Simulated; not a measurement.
# Angle-resolved view of monolayer T-CdI2, part 4 of 4

Wanted: the bands by layer, the work function or ionisation potential, and valence spectra of monolayer T-CdI2. Spin–orbit coupling is left out of the bands unless a step names it.

DFT, LDA, plane-wave PAW, default files, scalar-relativistic (the session's first sound run).

So far, gap on the k-mesh (eV): step 2 (the crystal that the slab is cut from) 2.21.

### 5. With PBEsol (continued)

Level of this step: DFT, PBEsol, plane-wave PAW, default files, scalar-relativistic.

From the valence-band maximum. Planar mean, electrostatic potential against z:

```
z (Å)  planar mean, electrostatic potential (eV)
  0.0                                       6.36
  0.5                                       6.36
  1.0                                       6.36
  1.5                                       6.36
  2.0                                       6.36
  2.5                                       6.36
  3.0                                       6.36
  3.5                                       6.36
  4.0                                       6.36
  4.5                                       6.36
  5.0                                       6.34
  5.5                                       6.25
  6.0                                       5.87
  6.5                                       4.15
  7.0                                      0.414
  7.5                                      0.142
  8.0                                      -1.17
  8.5                                      -1.66
  9.0                                      -2.34
  9.5                                      -2.16
 10.0                                      -1.70
 10.5                                     -0.913
 11.0                                      0.106
 11.5                                      0.769
 12.0                                       4.61
 12.5                                       5.98
 13.0                                       6.28
 13.5                                       6.34
 14.0                                       6.36
 14.5                                       6.36
 15.0                                       6.36
 15.5                                       6.36
 16.0                                       6.36
 16.5                                       6.36
 17.0                                       6.36
 17.5                                       6.36
 18.0                                       6.36
```

Levels are drawn here with a half width of 0.05 eV, so heights of A(k,E) don't compare between steps with other widths.

Side by side:

```
                                                                quantity  this run  base run  difference
                                   ionisation potential, upper face (eV)    6.3636    6.5352      -0.172
upper vacuum level less the lowest empty level (Kohn–Sham affinity) (eV)    3.7729    4.0527      -0.280
                                                  gap on the k-mesh (eV)    2.5907    2.4825       0.108
```

The two runs differ clearly in the upper vacuum level less the lowest empty level (Kohn–Sham affinity): 3.77 eV against 4.05 eV.

### 6. Other settings

This step: DFT, LDA, plane-wave PAW, default files, scalar-relativistic; changed: basis.ecutwfc = "22.0 Ry", scf.convergence.dr2_threshold = 0.0001, basis.ecutrho_ratio = 12.

Other settings are tried.

The input, input.yaml:

```yaml
crystal:
  lattice:
    - [4.2440000002, 0.0, 0.0]
    - [-2.1220000001, 3.6754118138, 0.0]
    - [0.0, 0.0, 18.4185256]
  atoms:
    - { symbol: I, position: [0.3333333333, 0.6666666667, 0.5888002661] }
    - { symbol: Cd, position: [0.0, 0.0, 0.5] }
    - { symbol: I, position: [0.6666666667, 0.3333333333, 0.4111997339] }
kpoints:
  mp_grid: { grid: [6, 6, 1] }
scf:
  occupations: { method: fermi_dirac, width: 0.02 }
  n_extra_bands: 8
  convergence: { dr2_threshold: 0.0001 }
hamiltonian:
  xc: lda
  pseudopotentials: { kind: paw }
output:
  forces: true
  write_potential: true
  volumetric_format: []
  dos:
    projected: true
    de: 0.05
    e_range: [-30, 12]
    method: { smearing: { sigma: 0.12, scheme: gaussian } }
basis:
  ecutwfc: "22.0 Ry"
  ecutrho_ratio: 12
```

Command:

```
$ dft run input.yaml --threads 2 --pin off --max-ram 4096MiB --backend cpu --events-out ev --progress --plain --runs-dir out
```

Numbers of over 12 decimals in the logs are rounded to 6 here.

Output:

```text
Warning: basis.ecutwfc = 299.325248705868 eV is below the records' recommended 420 eV, and the density's cutoff is lower with it unless basis.ecutrho_ratio is high enough to keep the records' density cutoff: compare with a run at a higher cutoff
Warning: scf.convergence.dr2_threshold = 1e-4 eV is looser than this run's default, which is 1e-7 eV or tighter. The error in the forces grows as the threshold's square root, so leave the key out unless less accurate forces are enough
[...]
Crystal: 3 atoms, lattice volume = 287.300 Å³
Basis set: ecut = 299.325248705868 eV, 3333 PW (Γ)
Bands: 35, of which v1, the nominal top of the filled ones, is band 27 counted from 1 (26 counted from 0)
Symmetry: 12 space group operations
[...]
k-points: 7 of 36
[...]
SCF iter   1: F=—  HF=-22830.826852 eV  |F-HF|=—  |Δ(HF+E_count)|=         —  Δρ=5.15e-3  dr2=4.61e-2  ethr=1.77e-3  ⟨swp⟩=12.6  Hψ=1398  notcnv=0
[...]
SCF iter   6: F=-22830.809418 eV  HF=-22830.809418 eV  |F-HF|=2.31e-8  |Δ(HF+E_count)|=   4.87e-7  Δρ=7.22e-6  dr2=1.73e-7  ethr=6.27e-9  ⟨swp⟩=15.7  Hψ=2008  notcnv=0
SCF 1 converged in 6 iterations: F = -22830.809418 eV  dr2 = 1.73e-7
[...]
SCF converged after 6 iterations
Free energy (F): -22830.809418 eV
[...]
Internal energy: -22830.809418 eV  (E = F + TS)
E sigma→0 (E₀):  -22830.809418 eV
Fermi energy:    -0.662155 eV
[...]
--- Forces (eV/Å), atoms counted from 1 ---
  atom   1  I      0.00000000     0.00000000     0.08621850
  atom   2  Cd    -0.00000000    -0.00000000     0.00000000
  atom   3  I     -0.00000000    -0.00000000    -0.08621850
  max |Σ_I F_I| component: 2.78e-17 eV/Å
--- Band table (eV; the first three rows and the last of 7) ---
  k-point 0: bands = [... 23 lower, -2.2648, -2.2648, -1.9276, -1.9276, 0.9407, 2.3754, 4.1754, 4.2131, ... 4 higher]
  k-point 1: bands = [... 23 lower, -2.6437, -2.6211, -2.5252, -1.9130, 1.4960, 3.0527, 3.8415, 4.3393, ... 4 higher]
  k-point 2: bands = [... 23 lower, -3.3620, -3.1917, -2.3301, -2.0089, 0.9797, 3.2337, 4.3203, 5.0855, ... 4 higher]
  k-point 6: bands = [... 23 lower, -4.3758, -3.9920, -2.4181, -2.4181, 1.3777, 4.4220, 4.4220, 5.8176, ... 4 higher]
```

Run time: 3.6 s. Hardware: 2 threads of Arm Neoverse N1, shared host; peak memory 0.54 GiB.

Residual by cycle:

cycle, log10 residual and a bar from the least value:
```
        1       -1.3 ##############################
        2       -2.5 #######################
        3       -3.3 ###################
        4       -4.5 ############
        5       -5.5 #######
        6       -6.8
```

The run finished with changed settings (basis.ecutwfc = "22.0 Ry", scf.convergence.dr2_threshold = 0.0001 and basis.ecutrho_ratio = 12); it serves as a test.

Side by side:

```
                                                                quantity   this run  sound run  difference
                                                        free energy (eV)  -22830.81  -22831.08       0.272
                                            energy at zero smearing (eV)  -22830.81  -22831.08       0.272
                                                       Fermi energy (eV)   -0.66215   -0.66035    -0.00180
                                                  gap on the k-mesh (eV)     2.4846     2.4825     0.00215
                                   ionisation potential, upper face (eV)      6.539     6.5352     0.00380
upper vacuum level less the lowest empty level (Kohn–Sham affinity) (eV)     4.0544     4.0527     0.00170
                                   ionisation potential, lower face (eV)      6.539     6.5352     0.00380
```

### 7. Summary of results

* ionisation potential: 6.54 eV
* electron affinity (Kohn–Sham): 4.05 eV

The valence top of monolayer T-CdI2 lies 6.54 eV below the vacuum and the lowest empty level 4.05 eV. The gap on the path is indirect, from a point between Γ and M to M. The scalar-relativistic gap is 0.27 eV wider than in the crystal as given, the usual direction, since the bands that disperse along the stacking narrow in few sheets; relaxation of the sheet may add to it. At 21.2 eV the valence spectrum has its highest listed peaks within 10.1 eV at 0.6 eV (I 5p), 1.5 eV (I 5p), 2.0 eV (I 5p), 2.6 eV (I 5p) and 7.4 eV (Cd 4d). At 1486.7 eV the valence spectrum has its highest listed peak within 13 eV at 7.4 eV (Cd 4d). The shell named is the one with most of the intensity, cross sections included, not always the one with most states there. In the main run, from 1486.7 eV towards hard X-rays the I 5s share grows by 26 points, as its cross section falls more slowly with photon energy than those of the shells it gains on. With PBEsol, the ionisation potential moves from 6.54 to 6.36 eV. The in-plane lattice is the parent's, not this functional's own, and band edges are sensitive to such strain. Semilocal functionals put filled localised shells such as Cd 4d too near the top of the filled states. Spin–orbit coupling is left out, which matters for the heavy atoms here. The affinity uses the Kohn–Sham gap, which is too small, so the true affinity is lower and the true ionisation potential usually higher.

[Logs are printed without paths, hosts, clocks, repeated set-up lines and the standing remarks that a program may print on its own settings, such as how far it seeks lower states.]

[Hosts, paths, dates, database ids (printed as entryN), source tags and the programs' standing remarks are cut or masked in the printed files.]

[Maps of the electrostatic potential energy from the program leave out the sawtooth potential of an applied field or a dipole correction, so their vacuum need not be flat; work functions include it.]
